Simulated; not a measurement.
**HgS (Cinnabar): the PBE gap against the k mesh of the density**

How far can the k mesh of the density be lowered for the gap of HgS (Cinnabar)?

Method: DFT, PBE, plane waves, PAW.

This is a report of a sequence of runs, with most program output left out.

### Step 1. Starting point

The structure is trigonal, space group P3_221 (No. 154). The conventional cell has a = 4.145 Å, b = 4.145 Å, c = 9.496 Å, α = 90.00°, β = 90.00°, γ = 120.00°. Nearest to Hg lie 2 S at 2.37 Å. S has 2 Hg at 2.37 Å nearest. Farther neighbours and most contacts between anions are not listed.

The cell and positions come from the Crystallography Open Database and are kept as given unless a step says otherwise. Spin-orbit coupling is left out unless a step names it. The default PAW set here is soft_2. Its files were made with PBE.

### Step 2. k mesh of the density: 3×3×2

Input file input.yaml:

```yaml
crystal:
  lattice:
    - [4.145, 0.0, 0.0]
    - [-2.0725, 3.5896752987, 0.0]
    - [0.0, 0.0, 9.496]
  atoms:
    - { symbol: Hg, position: [0.7198, 0.0, 0.6666666667] }
    - { symbol: Hg, position: [0.0, 0.7198, 0.3333333333] }
    - { symbol: Hg, position: [0.2802, 0.2802, 0.0] }
    - { symbol: S, position: [0.4889, 0.0, 0.1666666667] }
    - { symbol: S, position: [0.0, 0.4889, 0.8333333333] }
    - { symbol: S, position: [0.5111, 0.5111, 0.5] }
kpoints:
  mp_grid: { grid: [3, 3, 2] }
  band_path:
    path:
      - [0.0, 0.0, 0.0]
      - [0.5, 0.0, 0.0]
      - [0.33333333, 0.33333333, 0.0]
      - [0.0, 0.0, 0.5]
      - [0.5, 0.0, 0.5]
      - [0.33333333, 0.33333333, 0.5]
      - [0.0, 0.0, 0.3]
    npoints: 1
hamiltonian:
  xc: pbe
scf:
  occupations: { method: fixed }
  n_extra_bands: 6
output:
  eigenvalues: true
```

Run with:

```
dft run input.yaml --threads 3 --pin off --max-ram 92160MiB --backend cuda --events-out ev --progress --plain --runs-dir out --devices 1 --max-vram 13GiB
```

It took 4.8 s on 1 × NVIDIA H100 80GB HBM3 (shared by 6 runs) with 3 threads of AMD EPYC 7R13 (Zen 3), shared host; peak memory 0.91 GiB.

Numbers from this step:

| Quantity | Value |
| --- | --- |
| gap | 1.404 eV |
| valence top at | k = (0.000, 0.000, 0.300) |
| conduction bottom at | Γ |
| least direct gap | 1.438 eV |

The gap is indirect, with the least direct gap 0.03 eV higher.

### Step 3. k mesh of the density: 6×6×2

Changes to input.yaml since step 2:

```diff
@@ -13,3 +13,3 @@
 kpoints:
-  mp_grid: { grid: [3, 3, 2] }
+  mp_grid: { grid: [6, 6, 2] }
   band_path:
@@ -31 +31,5 @@
   eigenvalues: true
+  write_density: true
+  write_potential: true
+  elf: true
+  volumetric_format: npy
```

The job ended after 2.8 s (1 × NVIDIA H100 80GB HBM3 (shared by 6 runs) with 3 threads; peak memory 0.93 GiB; 4 s of CPU time).

Numbers from this step:

* gap: 1.413 eV
* valence top at: k = (0.000, 0.000, 0.300)
* conduction bottom at: Γ
* least direct gap: 1.448 eV

The gap is 1.413 eV, +0.009 eV from the run before at this level.

### Step 4. k mesh of the density: 6×6×4 (the default)

input.yaml, the sections that differ from step 3:

```yaml
kpoints:
  mp_grid: { grid: [6, 6, 4] }
  band_path:
    path:
      - [[0.0, 0.0, 0.0], [0.5, 0.0, 0.0], [0.33333333, 0.33333333, 0.0], [0.0, 0.0, 0.0], [0.0, 0.0, 0.5], [0.5, 0.0, 0.5], [0.33333333, 0.33333333, 0.5], [0.0, 0.0, 0.5]]
      - [[0.5, 0.0, 0.5], [0.5, 0.0, 0.0]]
      - [[0.33333333, 0.33333333, 0.5], [0.33333333, 0.33333333, 0.0]]
    npoints: 10
scf:
  occupations: { method: fermi_dirac, width: 0.02 }
  n_extra_bands: 6
# crystal, hamiltonian, output: as in step 3
```

Run time: 9.9 s. Hardware: 1 × NVIDIA H100 80GB HBM3 (shared by 6 runs) with 3 threads; peak memory 0.94 GiB.

This step gave:

```
gap                  : 1.414 eV
valence top at       : k = (0.000, 0.000, 0.300)
conduction bottom at : Γ
least direct gap     : 1.448 eV
```

The gap is 1.414 eV, as in the run before at this level.

### Step 5. k mesh of the density: 12×12×4

input.yaml, the sections that differ from step 4:

```yaml
kpoints:
  mp_grid: { grid: [12, 12, 4] }
  band_path:
    path:
      - [0.0, 0.0, 0.0]
      - [0.5, 0.0, 0.0]
      - [0.33333333, 0.33333333, 0.0]
      - [0.0, 0.0, 0.5]
      - [0.5, 0.0, 0.5]
      - [0.33333333, 0.33333333, 0.5]
      - [0.0, 0.0, 0.3]
    npoints: 1
scf:
  occupations: { method: fixed }
  n_extra_bands: 6
# crystal, hamiltonian, output: as in step 4
```

Wall time 11 s (1 × NVIDIA H100 80GB HBM3 (shared by 6 runs) with 3 threads); peak memory 1 GiB.

This step gave:

```yaml
gap: 1.414 eV
valence_top_at: k = (0.000, 0.000, 0.300)
conduction_bottom_at: Γ
least_direct_gap: 1.448 eV
```

The gap is 1.414 eV, as in the run before at this level.

### Step 6. The series

Differences are against the last row; a negative gap means that bands overlap, and a run with a band path holds that path's time. Times are wall times on 1 × NVIDIA H100 80GB HBM3 (shared by 6 runs) with 3 threads of AMD EPYC 7R13 (Zen 3), shared host, good to a factor of about two.

| k mesh of the density | gap (eV) | direct gap (eV) | gap error (eV) | energy error (meV/atom) | irreducible k | time |
| --- | --- | --- | --- | --- | --- | --- |
| 3×3×2 | 1.404 | 1.438 | −0.010 | +19.1 | 6 | 4.8 s |
| 6×6×2 | 1.413 | 1.448 | −0.0004 | +0.6 | 14 | 2.8 s |
| 6×6×4 | 1.414 | 1.448 | −0.0001 | +0.0 | 24 | 9.9 s |
| 12×12×4 | 1.414 | 1.448 | +0.000 | +0.0 | 69 | 11 s |

### Step 7. What came out

| Quantity | Value |
| --- | --- |
| 3×3×2 | 1.404 eV |
| 6×6×2 | 1.413 eV |
| 6×6×4 | 1.414 eV |
| 12×12×4 | 1.414 eV |

In words: The gap holds to 0.02 eV from 3×3×2 on, the cheapest setting tried. At 3×3×2 the gap is off by −0.010 eV and the energy by +19 meV/atom. The gap is read over the mesh and added points near the edges, so meshes differ mainly through the density and, for a hybrid, the exchange operator.

[Paths, hosts, dates, memory and timing lines, banners, echoed tables and standing remarks are left out of the program output.]

[Logs are printed without paths, hosts, clocks, repeated set-up lines and the standing remarks that a program may print on its own settings, such as how far it seeks lower states.]

[Runs of the session that timed out or met a known fault of the program may be left out.]

[Cells called generated may have been cut or substituted from an entry of the Crystallography Open Database or the Materials Project.]

[Hosts, paths, dates, database ids (printed as entryN), source tags and the programs' standing remarks are cut or masked in the printed files.]
